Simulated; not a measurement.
# Ba2CeSnO6 (Fm-3m): G0W0 against the exchange fraction of its start

Wanted: the sensitivity of G0W0 for Ba2CeSnO6 (Fm-3m) to the exact-exchange fraction.

Calculated with an electronic-structure code; G0W0 on a series of starts, plane waves, PAW.

In doubt: one-shot GW on d or f shells is unsure, so the values of those runs are not to be relied on.

## 1. Starting point

It takes space group Fm-3m (No. 225, cubic). Conventional cell: a = 8.659 Å, b = 8.659 Å, c = 8.659 Å, α = 90.00°, β = 90.00°, γ = 90.00°. Nearest to Ba lie 12 O at 3.06 Å. Nearest to Ce lie 6 O at 2.23 Å. Nearest to Sn lie 6 O at 2.10 Å. Nearest to O lie 1 Sn at 2.10 Å and 1 Ce at 2.23 Å and 4 Ba at 3.06 Å. Farther neighbours and most contacts between anions are not listed.

The cell and positions are those that the Materials Project relaxed with its own functionals (PBE, PBE+U or r2SCAN), kept fixed. Spin-orbit coupling is left out unless a step names it.

## 2. Start PBE

G0W0 replaces the xc potential by the self-energy, built once from these orbitals. Only a window of levels is corrected, while the sums run over the empty bands that the input names. This step takes PAW set soft_1 files.

This step: G0W0 on PBE, plane waves, PAW; PAW set soft_1.

Contents of input.yaml:

```yaml
crystal:
  lattice:
    - [0.0, 4.32948904, 4.32948904]
    - [4.32948904, 0.0, 4.32948904]
    - [4.32948904, 4.32948904, 0.0]
  atoms:
    - { symbol: Ba, position: [0.25, 0.25, 0.25] }
    - { symbol: Ba, position: [0.75, 0.75, 0.75] }
    - { symbol: Ce, position: [0.0, 0.0, 0.0] }
    - { symbol: Sn, position: [0.5, 0.5, 0.5] }
    - { symbol: O, position: [0.74212518, 0.25787482, 0.25787482] }
    - { symbol: O, position: [0.25787482, 0.74212518, 0.74212518] }
    - { symbol: O, position: [0.25787482, 0.74212518, 0.25787482] }
    - { symbol: O, position: [0.74212518, 0.25787482, 0.74212518] }
    - { symbol: O, position: [0.25787482, 0.25787482, 0.74212518] }
    - { symbol: O, position: [0.74212518, 0.74212518, 0.25787482] }
kpoints:
  mp_grid: { grid: [2, 2, 2] }
hamiltonian:
  xc: pbe
  pseudopotentials: { kind: paw, paw: { folder: soft_1 } }
scf:
  occupations: { method: fixed }
gw:
  n_empty_bands: 677
  ecut_chi: 150.0
  qp_bands: [v3, c3]
  qp_kpoints: band_edges
  screening: { model: contour_deformation }
```

The run is started by

```console
dft run input.yaml --threads 2 --pin off --max-ram 92160MiB --backend cuda --events-out ev --progress --plain --runs-dir out --devices 1 --max-vram 13GiB
```

Numbers of over 12 decimals in the logs are rounded to 6 here.

Log:

```text
GPUs: using 1 of 1 available (devices: 1).
Engine: dft, x86_64-unknown-linux-gnu
Pseudopotentials: kind: paw
Pseudopotential: Ba, paw, valence charge 10, recommended cutoff 420 eV (normal), soft_1/Ba.paw
Pseudopotential: Ce, paw, valence charge 12, recommended cutoff 420 eV (normal), soft_1/Ce.paw
Pseudopotential: Sn, paw, valence charge 14, recommended cutoff 420 eV (normal), soft_1/Sn.paw
Pseudopotential: O, paw, valence charge 6, recommended cutoff 420 eV (normal), soft_1/O.paw
Functional definition: PBE
  parameter kappa = 0.804
  parameter beta = 0.066725
  exchange = pbe_x(kappa = kappa, mu = beta*pi^2/3)
  correlation = pbe_c(beta = beta)
device memory: the entry about to start is reckoned to put 2.5 GiB on a device that reports 36.2 GiB free (of which the cap on the GPU budget leaves the run 13.0 GiB)
GPU FFT provider: cuFFT
GPU libraries: cuBLAS 13.8.2, cuFFT 12.4.0, cuSOLVER 12.3.4
Crystal: 10 atoms, lattice volume = 162.308 Å³
Basis set: ecut = 420 eV, 3143 PW (Γ)
Bands: 51, of which v1, the nominal top of the filled ones, is band 41 counted from 1 (40 counted from 0)
Symmetry: 48 space group operations
Space group: Fm-3m (ITA 225), of the structure as read, at distance tolerance 5.5e-5 Å
k-points: 3 of 8
Non-local potential: Ba, projectors of the file, l = 0: 3, l = 1: 2, l = 2: 2, l = 3: 2
Non-local potential: Ce, projectors of the file, l = 0: 3, l = 1: 2, l = 2: 2, l = 3: 3
Non-local potential: Sn, projectors of the file, l = 0: 2, l = 1: 2, l = 2: 2, l = 3: 1
Non-local potential: O, projectors of the file, l = 0: 2, l = 1: 2, l = 2: 1
PAW form: soft (Blöchl's): semilocal exchange-correlation on the pseudo side does not see the compensation charge
PAW one-centre angular grid: Ba, 194 points (default); XC on 64 Gauss nodes
PAW one-centre angular grid: Ce, 590 points (default); XC on 64 Gauss nodes
PAW one-centre angular grid: Sn, 590 points (default); XC on 64 Gauss nodes
PAW one-centre angular grid: O, 110 points (default); XC on 64 Gauss nodes
Initial density: superposition of atomic densities (chi_scale 0.1, normalization cell, long waves kept (reshape's long-wave potential 0.01 eV rms))
Initial wavefunctions: pseudopotential atomic-orbital guess
GPU buffer pool allocated for 91125 grid points (all kernels)
GPU transforms: local potential and band sums: pruned to the plane-wave sphere, on 45×45×45
Functional: x = pbe(κ = 0.804, μ = 0.219515), c = pbe(β = 0.066725)
SCF iter   1: F=—  HF=-27920.142275 eV  |F-HF|=—  |Δ(HF+E_count)|=         —  Δρ=1.18e-1  dr2=4.62e1  ethr=3.10e-3  ⟨swp⟩=4.0  Hψ=551  notcnv=0  defer=13
preconditioner: auto → Resta (q_TF=auto, 2.435 Å⁻¹)  ε∞=6.3  [insulator: Δε(μ)=0.412 eV  Ē_g=11.062 eV  n_scr=50 (ndim 8)  ℏωp=25.4 eV  f_vac=0.000  ε∞_Penn≈6.3]
SCF iter   2: F=—  HF=-27922.296083 eV  |F-HF|=—  |Δ(HF+E_count)|=    2.15e0  Δρ=1.04e-1  dr2=1.90e1  ethr=3.10e-3  ⟨swp⟩=4.3  Hψ=379  notcnv=0  defer=16
SCF iter   3: F=—  HF=-27917.583626 eV  |F-HF|=—  |Δ(HF+E_count)|=    4.71e0  Δρ=5.49e-2  dr2=5.36e0  ethr=3.10e-3  ⟨swp⟩=3.7  Hψ=406  notcnv=0  defer=12
SCF iter   4: F=—  HF=-27916.818376 eV  |F-HF|=—  |Δ(HF+E_count)|=   7.65e-1  Δρ=5.44e-2  dr2=9.04e0  ethr=3.10e-3  ⟨swp⟩=3.7  Hψ=430  notcnv=0  defer=11
SCF iter   5: F=—  HF=-27916.522843 eV  |F-HF|=—  |Δ(HF+E_count)|=   2.96e-1  Δρ=4.57e-2  dr2=5.75e0  ethr=3.10e-3  ⟨swp⟩=2.0  Hψ=208  notcnv=0  defer=10
SCF iter   6: F=—  HF=-27916.091780 eV  |F-HF|=—  |Δ(HF+E_count)|=   4.31e-1  Δρ=5.96e-3  dr2=6.53e-2  ethr=3.10e-3  ⟨swp⟩=2.7  Hψ=237  notcnv=0  defer=17
SCF iter   7: F=—  HF=-27916.083975 eV  |F-HF|=—  |Δ(HF+E_count)|=   7.81e-3  Δρ=1.34e-3  dr2=4.76e-3  ethr=7.96e-5  ⟨swp⟩=3.0  Hψ=284  notcnv=0  defer=18
SCF iter   8: F=—  HF=-27916.083846 eV  |F-HF|=—  |Δ(HF+E_count)|=   1.29e-4  Δρ=5.10e-4  dr2=7.23e-4  ethr=5.80e-6  ⟨swp⟩=2.0  Hψ=154  notcnv=0  defer=20
[...]
SCF 1 converged in 12 iterations: F = -27916.083818 eV  dr2 = 5.46e-8
[...]
device memory: the entry about to start is reckoned to put 3.1 GiB on a device that reports 42.6 GiB free (of which the cap on the GPU budget leaves the run 13.0 GiB)
NSCF: frozen V_eff on 3 k-points
[...]
device memory: the entry about to start is reckoned to put 4.0 GiB on a device that reports 42.5 GiB free (of which the cap on the GPU budget leaves the run 13.0 GiB)
NSCF: frozen V_eff on 3 k-points
G₀W₀ screening: q 1/3
[... further progress lines ...]
device memory: the entry about to start is reckoned to put 1.1 GiB on a device that reports 39.6 GiB free (of which the cap on the GPU budget leaves the run 13.0 GiB)
NSCF: frozen V_eff on 1 k-points
device memory: the entry about to start is reckoned to put 1.1 GiB on a device that reports 40.3 GiB free (of which the cap on the GPU budget leaves the run 13.0 GiB)
NSCF: frozen V_eff on 1 k-points
SCF converged after 12 iterations
Free energy (F): -27916.083818 eV
Harris-Foulkes:  -27916.083818 eV  (|F-HF|=5.51e-8)
Internal energy: -27916.083818 eV  (E = F + TS)
E sigma→0 (E₀):  -27916.083818 eV
Fermi energy:    8.933514 eV
--- Per-component energies (eV) ---
  E_band       = -97.480692
  E_kinetic    = 1739.522347
  E_local      = -4201.781358  (includes V_loc(G=0)·N_el)
  E_nonlocal   = 743.234125
  E_hartree    = 1718.250641
  E_xc         = -1102.712881
  E_vxc        = -1062.412265  (∫ρ·V_xc dr)
  E_paw        = -21312.535922  (= ΣΔE_a)
  E_vpaw       = -752.550819  (= ΣTr[D̂ρ^β])
  E_aug_tail   = 0.004914  (compensation charges beyond the density's cutoff)
  E_ewald      = -5500.065685
  E_smearing   = -0.000000  (= −TS)
  E_closure    = -0.000000  (closes the sum)
  Σ components = -27916.083818   (vs F -27916.083818, Δ=0.00e0)
--- Band table (eV) ---
  k-point 0: bands = [... 37 lower, 8.1957, 8.9335, 8.9335, 8.9335, 11.1706, 11.4735, 11.4735, 11.4735, ... 6 higher]
  k-point 1: bands = [... 37 lower, 8.3684, 8.4179, 8.7712, 8.7712, 11.1683, 11.4314, 11.4314, 11.4381, ... 6 higher]
  k-point 2: bands = [... 37 lower, 8.2067, 8.3470, 8.3470, 8.8905, 11.1696, 11.4234, 11.4234, 11.4674, ... 6 higher]
--- G₀W₀: contour deformation, 6 samples at zero and on the imaginary axis and 1 off it, 8 q-points, 677 empty bands' worth ---
  eigenvalues of the whole cell's RPA ε∞ on this k-mesh (on a slab, of 1 + 4πα/V) = 4.9037, 4.9037, 4.9037; static W/v taken at q = 0 is 0.203929
  bands read: the sum over 718 bands ends inside a degenerate multiplet in 2 slots, whose members it reads at an even weight; the widest, k=0: bands 717 to 719 (counted from 1) at 2/3 each
  gw.qp_kpoints: band_edges: 3 of 3 stored k-points solved, in 1 pass; an edge of the gap read off the rows below is read off those points alone
  `?` marks the rows in doubt; gw_qp.tsv's column doubts and the gw_qp event give each row's grounds
    ik  band        ε_KS         Σx   Σc(E_QP)       V_xc       Z   E_QP_lin       E_QP  E_QP is
     0    39      8.9335   -25.5914     4.7419   -20.2879  0.7185     8.3651     8.3720  root
     0    40      8.9335   -25.5914     4.7419   -20.2879  0.7185     8.3651     8.3720  root
     0    41      8.9335   -25.5914     4.7419   -20.2879  0.7185     8.3651     8.3720  root
     0    42     11.1706   -22.5320   -12.9375   -37.4500  0.5735    13.4940    13.1511  root ?
     0    43     11.4735   -23.5130   -12.1923   -37.6442  0.5742    13.7410    13.4124  root ?
     0    44     11.4735   -23.5130   -12.1923   -37.6442  0.5742    13.7410    13.4124  root ?
     1    39      8.4179   -25.0049     4.8423   -19.5433  0.7133     7.7891     7.7987  root
     1    40      8.7712   -26.4932     3.8081   -22.3276  0.7268     8.4113     8.4136  root
     1    41      8.7712   -26.4932     3.8081   -22.3276  0.7268     8.4113     8.4136  root
     1    42     11.1683   -22.4726   -12.8943   -37.3455  0.5743    13.4870    13.1469  root ?
     1    43     11.4314   -23.4180   -12.2704   -37.6503  0.5759    13.7227    13.3933  root ?
     1    44     11.4314   -23.4180   -12.2704   -37.6503  0.5759    13.7227    13.3933  root ?
     2    39      8.3470   -25.3253     4.2870   -20.5311  0.7174     7.8338     7.8398  root
     2    40      8.3470   -25.3253     4.2870   -20.5311  0.7174     7.8338     7.8398  root
     2    41      8.8905   -25.4277     4.7121   -20.1456  0.7187     8.3133     8.3204  root
     2    42     11.1696   -22.4764   -12.8951   -37.3496  0.5742    13.4879    13.1477  root ?
     2    43     11.4234   -23.4422   -12.1643   -37.5706  0.5776    13.7140    13.3875  root ?
     2    44     11.4234   -23.4422   -12.1643   -37.5706  0.5776    13.7140    13.3875  root ?
```

The job ended after 12 s (1 × NVIDIA H100 80GB HBM3 (shared by 6 runs) with 2 threads of AMD EPYC 7R13 (Zen 3), shared host; peak memory 1.5 GiB).

Reading the cycles: dr2 is the Hartree energy of the density residual (eV), the measure of convergence; HF is the Harris–Foulkes estimate of the energy, which meets the free energy F at convergence.

Numbers from this step:

```yaml
bands_summed: 718
rpa_eps_infinity_on_this_mesh_eigenvalues: 4.904, 4.904, 4.904
plane_waves_in_the_screening_matrix: 645
q_points_in_the_mesh: 8
g0w0_gap_on_the_mesh: 4.733 eV
k_of_the_valence_top: 0, 0, -0.5
k_of_the_conduction_bottom: 0, 0, -0.5
starting_gap_on_the_mesh: 2.235 eV
z_at_the_valence_top: 0.7268
z_at_the_conduction_bottom: 0.5743
least_direct_g0w0_gap_on_the_computed_points: 4.733 eV
```

The gap on the mesh goes from 2.23 eV to 4.73 eV, a correction of +2.50 eV, though a band edge has moved to another state. The program marks an edge row as in doubt.

## 3. Start PBE with 10 % exact exchange

The share of exact exchange in the start is moved, to follow start and result together. These starts are built on PBE, whatever the semilocal base run was.

This step: G0W0 on PBE with a share 0.1 of exact exchange, plane waves, PAW; PAW set soft_1.

Edit input.yaml of step 2 so:

```diff
@@ -19,3 +19,3 @@
 hamiltonian:
-  xc: pbe
+  xc: { exchange: pbe, correlation: pbe, exx: { coeff: 0.1 } }
   pseudopotentials: { kind: paw, paw: { folder: soft_1 } }
```

Log:

```text
GPUs: using 1 of 1 available (devices: 1).
[...]
davidson cushion auto → on  (no smearing: the cushion is to keep the highest requested band from converging to the state above it; pin scf.eigensolver.cushion to override)
[...]
GPU FFT provider: cuFFT
GPU libraries: cuBLAS 13.8.2, cuFFT 12.4.0, cuSOLVER 12.3.4
Crystal: 10 atoms, lattice volume = 162.308 Å³
Basis set: ecut = 420 eV, 3143 PW (Γ)
Bands: 51, of which v1, the nominal top of the filled ones, is band 41 counted from 1 (40 counted from 0)
Symmetry: 48 space group operations
[...]
k-points: 3 of 8
[...]
GPU buffer pool allocated for 91125 grid points (all kernels)
[...]
SCF iter   1: F=—  HF=-27919.733896 eV  |F-HF|=—  |Δ(HF+E_count)|=         —  Δρ=1.16e-1  dr2=4.50e1  ethr=1.00e-1  ⟨swp⟩=5.3  Hψ=466  notcnv=0
[...]
0    44     11.9248   -23.3197   -11.2387   -36.3558  0.6161    13.8824    13.7222  root ?
     1    39      7.8374   -25.0199     4.5394   -20.1694  0.7428     7.5247     7.5262  root
     1    40      8.2144   -26.5519     3.6131   -22.8568  0.7548     8.1324     8.1325  root
     1    41      8.2144   -26.5519     3.6131   -22.8568  0.7548     8.1324     8.1325  root
     1    42     11.6656   -22.3113   -11.7163   -35.8339  0.6168    13.6346    13.4719  root ?
     1    43     11.7933   -23.7072   -10.0341   -35.5906  0.6420    13.7830    13.6427  root ?
     1    44     11.8825   -23.2030   -11.2769   -36.2905  0.6178    13.8538    13.6931  root ?
     2    39      7.7693   -25.3363     4.0629   -21.0483  0.7473     7.5435     7.5443  root
     2    40      7.7693   -25.3363     4.0629   -21.0483  0.7473     7.5435     7.5443  root
     2    41      8.3316   -25.4520     4.4343   -20.7559  0.7466     8.0688     8.0698  root
     2    42     11.6669   -22.3149   -11.7170   -35.8379  0.6168    13.6357    13.4729  root ?
     2    43     11.8679   -23.2284   -11.1852   -36.2291  0.6196    13.8428    13.6834  root ?
     2    44     11.8679   -23.2284   -11.1852   -36.2291  0.6196    13.8428    13.6834  root ?
[key lines of the parts left out:]
Free energy (F): -27920.878183 eV
Fermi energy:    8.373366 eV
```

The job ended after 53 s (1 × NVIDIA H100 80GB HBM3 (shared by 6 runs) with 2 threads; peak memory 1.5 GiB; 51 s of CPU time).

This step gave:

- bands summed: 718
- RPA ε∞ on this mesh (eigenvalues): 4.246, 4.246, 4.246
- plane waves in the screening matrix: 645
- q-points in the mesh: 8
- G0W0 gap on the mesh: 5.339 eV
- k of the valence top: 0, 0, -0.5
- k of the conduction bottom: 0, 0, -0.5
- starting gap on the mesh: 3.292 eV
- Z at the valence top: 0.7548
- Z at the conduction bottom: 0.6168
- least direct G0W0 gap on the computed points: 5.339 eV

Against the run with 2×2×2 mesh, 677 empty bands, screening to 150 eV, PAW set soft_1 files on PBE, the gap moves by +0.61 eV, while the start moved by +1.06 eV.

## 4. Start PBE with 30 % exact exchange

This step: G0W0 on PBE with a share 0.3 of exact exchange, plane waves, PAW; PAW set soft_1.

Edit input.yaml of step 3 so:

```diff
@@ -19,3 +19,3 @@
 hamiltonian:
-  xc: { exchange: pbe, correlation: pbe, exx: { coeff: 0.1 } }
+  xc: { exchange: pbe, correlation: pbe, exx: { coeff: 0.3 } }
   pseudopotentials: { kind: paw, paw: { folder: soft_1 } }
```

Log:

```text
GPUs: using 1 of 1 available (devices: 1).
[...]
GPU FFT provider: cuFFT
GPU libraries: cuBLAS 13.8.2, cuFFT 12.4.0, cuSOLVER 12.3.4
Crystal: 10 atoms, lattice volume = 162.308 Å³
Basis set: ecut = 420 eV, 3143 PW (Γ)
Bands: 51, of which v1, the nominal top of the filled ones, is band 41 counted from 1 (40 counted from 0)
Symmetry: 48 space group operations
[...]
k-points: 3 of 8
[...]
1    39      6.6338   -25.0480     4.0287   -21.4743  0.7867     7.0869     7.0888  root
     1    40      7.0684   -26.6654     3.2872   -23.9581  0.7974     7.6458     7.6483  root
[...]
2    41      7.1683   -25.4919     3.9574   -22.0266  0.7889     7.6583     7.6604  root
     2    42     12.7812   -21.9043    -9.7539   -32.7261  0.6918    13.8775    13.8491  root
     2    43     12.9232   -22.7879    -9.4755   -33.3773  0.6931    14.0674    14.0371  root
     2    44     12.9232   -22.7879    -9.4755   -33.3773  0.6931    14.0674    14.0371  root
[key lines of the parts left out:]
Free energy (F): -27931.052633 eV
Fermi energy:    7.207240 eV
```

Elapsed: 48 s, on 1 × NVIDIA H100 80GB HBM3 (shared by 6 runs) with 2 threads; peak memory 1.6 GiB.

This step gave:

- bands summed: 718
- RPA ε∞ on this mesh (eigenvalues): 3.411, 3.411, 3.411
- plane waves in the screening matrix: 645
- G0W0 gap on the mesh: 6.139 eV
- k of the valence top: 0, 0, 0
- k of the conduction bottom: 0, 0, -0.5
- starting gap on the mesh: 5.511 eV
- least direct G0W0 gap on the computed points: 6.151 eV

Against the run with 2×2×2 mesh, 677 empty bands, screening to 150 eV, PAW set soft_1 files on PBE with 10 % exact exchange, the gap moves by +0.80 eV, while the start moved by +2.22 eV.

## 5. Start PBE with 35 % exact exchange

This step: G0W0 on PBE with a share 0.35 of exact exchange, plane waves, PAW; PAW set soft_1.

Edit input.yaml of step 4 so:

```diff
@@ -19,3 +19,3 @@
 hamiltonian:
-  xc: { exchange: pbe, correlation: pbe, exx: { coeff: 0.3 } }
+  xc: { exchange: pbe, correlation: pbe, exx: { coeff: 0.35 } }
   pseudopotentials: { kind: paw, paw: { folder: soft_1 } }
```

Log:

```text
GPUs: using 1 of 1 available (devices: 1).
[...]
GPU FFT provider: cuFFT
GPU libraries: cuBLAS 13.8.2, cuFFT 12.4.0, cuSOLVER 12.3.4
Crystal: 10 atoms, lattice volume = 162.308 Å³
Basis set: ecut = 420 eV, 3143 PW (Γ)
Bands: 51, of which v1, the nominal top of the filled ones, is band 41 counted from 1 (40 counted from 0)
Symmetry: 48 space group operations
[...]
k-points: 3 of 8
[...]
1    39      6.3247   -25.0547     3.9156   -21.8101  0.7956     6.9921     6.9958  root
     1    40      6.7756   -26.6912     3.2165   -24.2405  0.8061     7.5375     7.5414  root
[...]
2    41      6.8688   -25.5004     3.8507   -22.3535  0.7976     7.5688     7.5726  root
     2    42     13.0909   -21.7766    -9.3139   -31.9232  0.7092    13.9384    13.9235  root
     2    43     13.2262   -22.6686    -9.0818   -32.6362  0.7101    14.1284    14.1120  root
     2    44     13.2262   -22.6686    -9.0818   -32.6362  0.7101    14.1284    14.1120  root
[key lines of the parts left out:]
Free energy (F): -27933.709469 eV
Fermi energy:    6.906979 eV
```

The job ended after 49 s (1 × NVIDIA H100 80GB HBM3 (shared by 6 runs) with 2 threads; peak memory 1.5 GiB; 49 s of CPU time).

Numbers from this step:

```
bands summed                                 : 718
RPA ε∞ on this mesh (eigenvalues)            : 3.261, 3.261, 3.261
plane waves in the screening matrix          : 645
G0W0 gap on the mesh                         : 6.301 eV
k of the valence top                         : 0, 0, 0
k of the conduction bottom                   : 0, 0, -0.5
starting gap on the mesh                     : 6.092 eV
least direct G0W0 gap on the computed points : 6.315 eV
```

Against the run with 2×2×2 mesh, 677 empty bands, screening to 150 eV, PAW set soft_1 files on PBE with 30 % exact exchange, the gap moves by +0.16 eV, while the start moved by +0.58 eV.

(Continued in part 2 of 2.)

[Paths, hosts, dates, memory and timing lines, banners, echoed tables and standing remarks are left out of the program output.]

[Logs are printed without paths, hosts, clocks, repeated set-up lines and the standing remarks that a program may print on its own settings, such as how far it seeks lower states.]

[Runs of the session that timed out or met a known fault of the program may be left out.]

[Cells called generated may have been cut or substituted from an entry of the Crystallography Open Database or the Materials Project.]

[Hosts, paths, dates, database ids (printed as entryN), source tags and the programs' standing remarks are cut or masked in the printed files.]
